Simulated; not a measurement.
# H_i (bond centre, by B) (0) in a 96-atom cell of B (R-3m), part 2 of 2

One charge state (0) of a hydrogen interstitial in B (R-3m), run in a cell of 96 host atoms with 1 H put in.

Plane-wave PAW DFT, PBEsol; relaxation and single points of a defect supercell.

So far: The starting structure; Relaxing the atoms, PBEsol.

## 3. Single point on the relaxed structure

Level of this step: plane-wave PAW DFT, PBEsol; single point of a neutral defect supercell on the structure relaxed with PBEsol; PAW set soft_1.

Defect states can disperse in a cell of this size, so the energy is taken again at a 2×2×2 shifted mesh, on the relaxed structure. This run also reports how far each state near the gap is spread, and the spin density at the nuclei.

The sampling is now a 2×2×2 shifted mesh.

q0_M1.point/input.yaml reads:

```yaml
crystal:
  checkpoint: "../q0_M1.relax.run"
  host: checkpoint
basis:
  ecutwfc: 420
  xc_grid: 2
hamiltonian:
  xc: pbesol
  pseudopotentials: { kind: paw, paw: { folder: soft_1 }, xc_functional: pbe }
kpoints:
  mp_grid: { grid: [2, 2, 2], shift: [0.5, 0.5, 0.5] }
magnetization:
  spin_polarized: true
  initial_magnetization: 1
  spin_locking: { lock_magnetization: hard }
scf:
  occupations: { method: fermi_dirac, width: 0.01 }
  max_iter: 80
output:
  forces: true
  eigenvalues: true
  charged_corrections:
    epsilon: [10.4, 10.4, 7.74]
    static_epsilon: [10.58, 10.58, 7.78]
    defect_position: [0.5, 0.647233, 0.352767]
  eigenstates: { localisation: true }
  populations: true
  efg: {}
checkpoint:
  read: "../q0_M1.relax.run"
  write: "../q0_M1.point.run"
  compress: false
  write_wavefunctions: false
  write_every: 100000
```

On the command line:

```bash
$ dft run input.yaml --threads 4 --pin off --max-ram 7536MiB --backend cpu --events-out ev --progress --plain --runs-dir out
```

Numbers of over 12 decimals in the logs are rounded to 6 here.

The program printed:

```text
[...]
crystal.checkpoint: the structure is that of <dir>, a `relax` run, at its step 20: its result, under pbesol at a charge of 0 e; 97 atoms read, 0 with a starting moment; crystal.structure_sha256 for this input is
[...]
Crystal: 97 atoms, lattice volume = 686.379 Å³
Basis set: ecut = 420 eV, 13449 PW (Γ), exchange–correlation on 144×144×144 points (8 copies of the dense FFT grid, shifted against one another)
Bands: 242, of which v1, the nominal top of the filled ones, is band 145 counted from 1 (144 counted from 0)
Symmetry: 1 space group operations
[...]
k-points: 4 of 8 (time reversal used)
[...]
Starting moments: Σ|m| = 1 μB on 97 of 97 sites; this step starts from the density that it was given
[...]
iter 1 solved again at ethr=2.48e-5 eV; its pass at ethr=3.10e-3 eV (dr2=7.17e-2 eV) is discarded
[...]
SCF iter   8: F=-14669.549483 eV  HF=-14669.549483 eV  |F-HF|=2.55e-11  |Δ(HF+E_count)|=   1.08e-9  Δρ=1.43e-7 (↑1.38e-7 ↓1.43e-7)  dr2=9.50e-10  dr2_m=1.02e-11  M=1.000 μB ∫|m|=1.028 μB  ethr=7.43e-12  ⟨swp⟩=2.1  Hψ=3125  notcnv=0
SCF 1 converged in 8 iterations: F = -14669.549483 eV  dr2 = 9.50e-10
[...]
SCF converged after 8 iterations
Stability checked in part: among states of this total moment the steps that led to this state did not find it unstable. No probe was made; neither looks for a lower state of another moment (fixed_total_moment; see scf.lower_state_search)
Magnetization: 1.0000 μB (145.0000 up, 144.0000 down)
Absolute magnetization: 1.0288 μB (∫|ρ↑−ρ↓|, with the PAW one-centre terms)
[...]
Per-site moments (μB) at R_I (Å): [(0.00232744, 0.686258), (0.00326387, 0.687908), (0.00326021, 0.687803), [... 94 left out ...]
Free energy (F): -14669.549483 eV
[...]
Internal energy: -14669.548535 eV  (E = F + TS)
E sigma→0 (E₀):  -14669.549009 eV
Entropy (-TS):   -0.000949 eV (-0.010 meV/atom)
Fermi energy:    10.513283 (↑ 10.632224, ↓ 9.791668) eV
[...]
--- Forces (eV/Å), atoms counted from 1 ---
  atom   1  B     -0.07871423     0.04554541    -0.02698149
  atom   2  B     -0.00539212    -0.21842909    -0.09208710
  [... 26 atoms left out ...]
  atom  29  B      0.10639421    -0.06439639     0.06321339
  [... 5 atoms left out ...]
  atom  35  B     -0.12174632     0.06793915    -0.01557483
  atom  36  B     -0.04645340    -0.10062946    -0.06867199
  [... 2 atoms left out ...]
  atom  39  B      0.16155877     0.18042849    -0.07349068
  [... 5 atoms left out ...]
  atom  45  B     -0.26662159    -0.18604715    -0.01085380
  [... 6 atoms left out ...]
  atom  52  B     -0.13942985    -0.12731516     0.10431962
  [... 21 atoms left out ...]
  atom  74  B     -0.07507232    -0.23172764    -0.07050110
  [... 4 atoms left out ...]
  atom  79  B      0.11105235    -0.15171266     0.05012387
  atom  80  B      0.03219216     0.32818136    -0.01036765
  [... 16 atoms left out ...]
  atom  97  H      0.05713759    -0.03279227    -0.00907934
  max |Σ_I F_I| component: 4.21e-6 eV/Å
--- PAW observables at the nuclei: V_zz in 10²¹ V/m², potentials from the cell's mean, atoms counted from 1 ---
  [... 56 lines on atoms farther from the defect left out ...]
  atom  29  B  V_zz =    -0.397265   η = 0.7567   by run symmetry: allowed
            electrostatic potential = -325.718191 V   contact ρ = 481.586249 e/Å³   contact ρ_s (e/Å³): all electrons -0.023921, valence -0.013501
  [... 10 lines on atoms farther from the defect left out ...]
  atom  35  B  V_zz =    +0.669061   η = 0.3985   by run symmetry: allowed
[...]
atom  36  B  V_zz =    +0.832881   η = 0.5639   by run symmetry: allowed
[...]
atom  39  B  V_zz =    -1.438597   η = 0.1904   by run symmetry: allowed
[...]
atom  45  B  V_zz =    +0.684160   η = 0.2375   by run symmetry: allowed
[...]
atom  52  B  V_zz =    -1.498211   η = 0.2438   by run symmetry: allowed
[...]
atom  74  B  V_zz =    -1.439204   η = 0.1905   by run symmetry: allowed
[...]
atom  79  B  V_zz =    +0.757484   η = 0.3689   by run symmetry: allowed
[...]
atom  80  B  V_zz =    +0.686287   η = 0.2383   by run symmetry: allowed
[...]
atom  97  H  V_zz =    -0.965072   η = 0.6933   by run symmetry: allowed
[...]
--- Band table (eV; the first three rows and the last of 8) ---
[...]
[... further k-points left out ...]
--- Löwdin populations: 97 sites ---
  site symbol       q [e]    m [muB]
     0      B      3.0314     0.0038
     1      B      3.0352     0.0091
  [... 26 atoms left out ...]
    28      B      3.0910     0.0246
  [... 5 atoms left out ...]
    34      B      2.9082    -0.0008
    35      B      2.9419     0.0089
  [... 2 atoms left out ...]
    38      B      3.0354     0.0136
  [... 5 atoms left out ...]
    44      B      2.9454     0.0396
  [... 6 atoms left out ...]
    51      B      3.0313     0.0158
  [... 21 atoms left out ...]
    73      B      3.0354     0.0135
  [... 4 atoms left out ...]
    78      B      2.9425     0.0195
    79      B      2.9452     0.0395
  [... 16 atoms left out ...]
    96      H      0.6976     0.0601
  spilling = 0.006349 (of n_electrons = 289.000000)
```

The job ended after 2.3 min (4 threads of Arm Neoverse V1, shared host; peak memory 3.8 GiB).

Under PBEsol at a 2×2×2 shifted mesh the largest force component on this structure is 0.33 eV/Å, so it isn't at rest in these settings.

From eigenstates.tsv, first k-point; energies on the run's zero. The participation number counts the atoms that a state is spread over, of 97; bands count from 0.

| spin | band | energy (eV) | occupation | participation | largest share on | share |
| --- | --- | --- | --- | --- | --- | --- |
| down | 138 | 8.007 | 1.00 | 57.5 | B39 | 0.03 |
| down | 139 | 8.248 | 1.00 | 33.7 | B65 | 0.07 |
| down | 140 | 8.300 | 1.00 | 50.0 | B42 | 0.03 |
| down | 141 | 8.344 | 1.00 | 40.6 | B77 | 0.04 |
| down | 142 | 8.886 | 1.00 | 66.9 | B32 | 0.02 |
| down | 143 | 9.159 | 1.00 | 62.8 | B95 | 0.02 |
| down | 144 | 10.425 | 0.00 | 65.5 | H97 | 0.05 |
| down | 145 | 10.692 | 0.00 | 88.1 | B48 | 0.02 |
| down | 146 | 10.715 | 0.00 | 87.1 | B10 | 0.02 |
| down | 147 | 10.721 | 0.00 | 83.5 | B92 | 0.02 |
| down | 148 | 10.887 | 0.00 | 66.9 | B48 | 0.03 |
| up | 139 | 8.238 | 1.00 | 33.4 | B65 | 0.07 |
| up | 140 | 8.289 | 1.00 | 49.7 | B42 | 0.03 |
| up | 141 | 8.336 | 1.00 | 40.5 | B77 | 0.04 |
| up | 142 | 8.874 | 1.00 | 68.4 | B32 | 0.02 |
| up | 143 | 9.143 | 1.00 | 64.1 | B95 | 0.02 |
| up | 144 | 10.331 | 1.00 | 61.2 | H97 | 0.06 |
| up | 145 | 10.663 | 0.04 | 87.4 | B48 | 0.02 |
| up | 146 | 10.698 | 0.00 | 87.1 | B10 | 0.02 |
| up | 147 | 10.706 | 0.00 | 84.4 | B92 | 0.02 |
| up | 148 | 10.862 | 0.00 | 66.4 | B48 | 0.03 |
| up | 149 | 10.974 | 0.00 | 81.1 | B36 | 0.02 |

Valence electrons by atom (Löwdin), nearest atoms first, with the excess over far atoms of the same element, which can also hold differences between inequivalent host sites (the log counts sites from 0):

| atom | distance from the centre (Å) | electrons | excess |
| --- | --- | --- | --- |
| B35 | 0.89 | 2.908 | -0.069 |
| B80 | 0.91 | 2.945 | -0.032 |
| B29 | 1.47 | 3.091 | 0.113 |
| B74 | 1.59 | 3.035 | 0.058 |
| H97 | 1.96 | 0.698 | - |
| B79 | 2.17 | 2.942 | -0.035 |
| B36 | 2.18 | 2.942 | -0.036 |
| B52 | 2.21 | 3.031 | 0.054 |

The atoms' spheres hold 0.41 of the 1 μB, none over 0.04 μB.

Contact couplings A = (2/3) μ0 ge μB gN μN ρs / (2S h), for each element's most abundant magnetic isotope:

| atom | isotope | distance from the centre (Å) | contact spin density (e/Å³) | A (MHz) |
| --- | --- | --- | --- | --- |
| H97 | 1H | 1.96 | 0.183 | 121.4 |
| B85 | 11B | 2.98 | 0.146 | 31.0 |
| B44 | 11B | 4.19 | 0.133 | 28.4 |
| B81 | 11B | 2.80 | 0.133 | 28.4 |
| B80 | 11B | 0.91 | 0.0885 | 18.8 |
| B45 | 11B | 2.24 | 0.0882 | 18.7 |
| B7 | 11B | 5.09 | 0.0750 | 15.9 |
| B24 | 11B | 3.02 | 0.0524 | 11.1 |
| B58 | 11B | 2.24 | 0.0523 | 11.1 |
| B43 | 11B | 3.41 | 0.0451 | 9.6 |

## 4. One more run at this charge

The first relaxation is repeated from another random start, with a change in its input.

q0_M1.try0/input.yaml reads:

```yaml
crystal:
  lattice:
    - [4.87628785, 2.8153261, 8.33286617]
    - [-4.87628785, 2.8153261, 8.33286617]
    - [0.0, -5.63065221, 8.33286617]
  atoms:
    - { symbol: B, position: [0.00530857, 0.32691151, 0.00530857] }
    - { symbol: B, position: [0.00530857, 0.00530857, 0.32691151] }
[... 15 atom lines left out ...]
    - { symbol: B, position: [0.49469143, 0.49469143, 0.67308849] }
[... 10 atom lines left out ...]
    - { symbol: B, position: [0.49469143, 0.67308849, 0.49469143] }
[... 5 atom lines left out ...]
    - { symbol: B, position: [0.38920583, 0.68509594, 0.38920583] }
    - { symbol: B, position: [0.38920583, 0.88920583, 0.18509594] }
[... 2 atom lines left out ...]
    - { symbol: B, position: [0.32691151, 0.50530857, 0.50530857] }
[... 5 atom lines left out ...]
    - { symbol: B, position: [0.31490406, 0.61079417, 0.61079417] }
[... 6 atom lines left out ...]
    - { symbol: B, position: [0.67308849, 0.49469143, 0.49469143] }
[... 5 atom lines left out ...]
    - { symbol: B, position: [0.68509594, 0.38920583, 0.38920583] }
[... 15 atom lines left out ...]
    - { symbol: B, position: [0.50530857, 0.50530857, 0.32691151] }
[... 4 atom lines left out ...]
    - { symbol: B, position: [0.61079417, 0.81490406, 0.11079417] }
    - { symbol: B, position: [0.61079417, 0.61079417, 0.31490406] }
[... 16 atom lines left out ...]
    - { symbol: H, position: [0.5, 0.647233, 0.352767] }
  host:
    repeats: [2, 2, 2]
    atoms:
      - { symbol: B, position: [0.01061714, 0.65382302, 0.01061714] }
      - { symbol: B, position: [0.01061714, 0.01061714, 0.65382302] }
      # ... 10 more atoms of the perfect host
basis:
  ecutwfc: 420
  xc_grid: 2
hamiltonian:
  xc: pbesol
  pseudopotentials: { kind: paw, paw: { folder: soft_1 }, xc_functional: pbe }
kpoints:
  mp_grid: { grid: [1, 1, 1], shift: [0.25, 0.25, 0.25] }
magnetization:
  spin_polarized: true
  initial_magnetization: 1
  spin_locking: { lock_magnetization: hard }
scf:
  occupations: { method: fixed }
  max_iter: 80
output:
  forces: true
  charged_corrections:
    epsilon: [10.4, 10.4, 7.74]
    static_epsilon: [10.58, 10.58, 7.78]
    defect_position: [0.5, 0.647233, 0.352767]
relax:
  f_tol: 0.02
  max_steps: 40
  random_displacement: { amplitude: 0.05, seed: 5097 }
  constraints:
    - { sites: [0, 6, 9, 10, 11, 12, 13, 15, 16, 18, 19, 20, 21, 22, 24, 26, 30, 37, 39, 41, 45, 46, 48, 50, 52, 55, 56, 61, 62, 64, 65, 67, 68, 69, 70, 71, 75, 77, 83, 89, 90, 91, 92, 95], fix: xyz }
```

The program printed:

```text
[...]
Crystal: 97 atoms, lattice volume = 686.379 Å³
Basis set: ecut = 420 eV, 13449 PW (Γ), exchange–correlation on 144×144×144 points (8 copies of the dense FFT grid, shifted against one another)
Bands: 242, of which v1, the nominal top of the filled ones, is band 145 counted from 1 (144 counted from 0)
Symmetry: 1 space group operations
k-points: 1
[...]
Starting moments: Σ|m| = 1 μB on 97 of 97 sites
[...]
SCF iter   1: F=—  HF=-14696.185368 eV  |F-HF|=—  |Δ(HF+E_count)|=         —  Δρ=4.89e-2 (↑4.86e-2 ↓4.89e-2)  dr2=9.71e1  dr2_m=9.60e-3  M=1.000 μB ∫|m|=1.000 μB  β_m=0.30  ethr=3.10e-3  ⟨swp⟩=5.0  Hψ=1990  notcnv=0  defer=184
[...]
SCF iter   8: F=-14660.696262 eV  HF=-14660.696262 eV  |F-HF|=5.90e-7  |Δ(HF+E_count)|=   1.44e-5  Δρ=9.35e-6 (↑9.35e-6 ↓8.61e-6)  dr2=5.18e-6  dr2_m=1.64e-8  M=1.000 μB ∫|m|=1.080 μB  ethr=3.46e-9  ⟨swp⟩=4.0  Hψ=1145  notcnv=0
SCF 1 converged in 8 iterations: F = -14660.696262 eV  dr2 = 5.18e-6
[...]
relax step   1: F+E_penalty+E_count = -14660.69626168 eV  Δ(F+E_penalty+E_count) = +0.000e0 eV  max|allowed force component| = 1.422e1 eV/Å  Δτ_max = 0.0000 Å  (8 SCF iters, dr2 threshold 1.00e-5 eV, accepted)
[...]
relax step   2: F+E_penalty+E_count = -14664.62884941 eV  Δ(F+E_penalty+E_count) = -3.933e0 eV  max|allowed force component| = 7.628e0 eV/Å  Δτ_max = 0.1260 Å  (6 SCF iters, dr2 threshold 1.00e-4 eV, accepted)
[...]
[... 5 atoms left out ...]
  atom  35  B     -0.00286446    -0.00185744    -0.00174293
  atom  36  B     -0.00169227     0.00017919     0.00056119
  [... 2 atoms left out ...]
  atom  39  B     -0.00146358     0.00031564    -0.00106958
  [... 12 atoms left out ...]
  atom  52  B     -0.00141789    -0.00218826    -0.00676544
  [... 5 atoms left out ...]
  atom  58  B      0.00151365    -0.00006041    -0.00108282
  [... 15 atoms left out ...]
  atom  74  B     -0.00153064     0.00383943    -0.00026321
  [... 4 atoms left out ...]
  atom  79  B      0.00085402     0.00001150    -0.00128528
  atom  80  B      0.00033408     0.00213601    -0.00141919
  [... 16 atoms left out ...]
  atom  97  H      0.00136348     0.00086500    -0.00039018
  max |Σ_I F_I| component: 5.26e-5 eV/Å
--- Band table (eV) ---
[...]
--- Relaxed structure (19 steps of the walk, 19 accepted, 0 SCFs on fresh bases) ---
  F+E_penalty+E_count = -14668.89323199 eV   max|allowed force component| = 6.765e-3 eV/Å
  atoms:
    - { symbol: B, position: [0.005309, 0.32691151, 0.005309] }
    - { symbol: B, position: [0.006175, 0.005560, 0.326281] }
[...]
- { symbol: B, position: [0.492044, 0.668930, 0.491697] }
[...]
- { symbol: B, position: [0.388037, 0.682296, 0.387684] }
    - { symbol: B, position: [0.389430, 0.889272, 0.185206] }
[...]
- { symbol: B, position: [0.326974, 0.502851, 0.505967] }
[...]
- { symbol: B, position: [0.674067, 0.495787, 0.492381] }
    [... 5 atoms left out ...]
    - { symbol: B, position: [0.686198, 0.388808, 0.388551] }
    [... 15 atoms left out ...]
    - { symbol: B, position: [0.506416, 0.502790, 0.326537] }
    [... 4 atoms left out ...]
    - { symbol: B, position: [0.611425, 0.812841, 0.111329] }
    - { symbol: B, position: [0.612958, 0.608802, 0.310397] }
    [... 16 atoms left out ...]
    - { symbol: H, position: [0.428163, 0.827871, 0.427966] }
[key lines of the parts left out:]
SCF converged after 5 iterations
Magnetization: 1.0000 μB (145.0000 up, 144.0000 down)
Free energy (F): -14668.893232 eV
Fermi energy:    10.332825 (↑ 10.332825, ↓ 9.207396) eV
```

The job ended after 5 min (4 threads; peak memory 1.9 GiB).

The run converged with other settings, drawn as a test and not checked for convergence; the results below rest on the first set.

What was changed: neighbours alone relax (within 4.5 A).

Its energy stands 0.039 eV above that of the sound run.

From the caveats of place-levels on the PBEsol run of this state at a 2×2×2 shifted mesh, each cut to its opening words:

- charge 0 (1 μB): its sublattices stand up to 0.0053 Å off the host's, which by the two runs' forces adds about -0.03 eV to its energy against the host's, and moves the band [...]
- charge 0 (1 μB): its moments are held at its close (magnetization.spin_locking), by a field of 0.104 eV a Bohr magneton, and its energy and levels are of the state that this [...]

## 5. Results

```
charge                                                                 : 0
total moment                                                           : 1.00 μB, locked in the input
energy gained in the first finished relaxation of this state as set up : 10.26 eV, from the start as set up
largest displacement from the places given at the start                : 1.96 Å
neighbours of H97                                                      : B 1.28, B 1.36, B 1.92, B 1.92, B 1.99, B 2.15, B 2.15 Å
states at the filling edge                                             : highest filled above lowest empty
```

At charge 0 the cell relaxes by 10.26 eV from its start (a figure that depends in part on that start) in its first finished relaxation; after the last one (PBEsol) atoms stand up to 1.96 Å from the places given at the start. place-levels (PBEsol) holds charge 0 at 1 μB. The energy fell by 10.260 eV from the randomly displaced start; against the sites as typed, H97 ends farthest off, by 1.96 Å, once the mean shift is taken out. H97 ends 1.96 Å from where it was put, so the defect's name tells the start alone. Under PBEsol at a 2×2×2 shifted mesh, the highest filled level lies above the lowest empty one, over k-points or spin channels, under a smearing of 0.01 eV. Under PBEsol the spin or a carrier reads as spread out; as far as it is, those hyperfine couplings shrink as the cell grows and aren't those of a centre alone. Keep in mind: PBEsol makes the gap too small and tends to spread out bound carriers; force components of up to 0.33 eV/Å remain in a run at the final settings.

[Logs are printed without paths, hosts, clocks, repeated set-up lines and the standing remarks that a program may print on its own settings, such as how far it seeks lower states.]

[Hosts, paths, dates, database ids (printed as entryN), source tags and the programs' standing remarks are cut or masked in the printed files.]

[A defect's name tells the site on which it was built; relaxed atoms can leave that site.]

[For some hosts the program warned that the k-mesh of the response run may be too coarse for force constants and the static dielectric constant; such warnings are not shown here.]
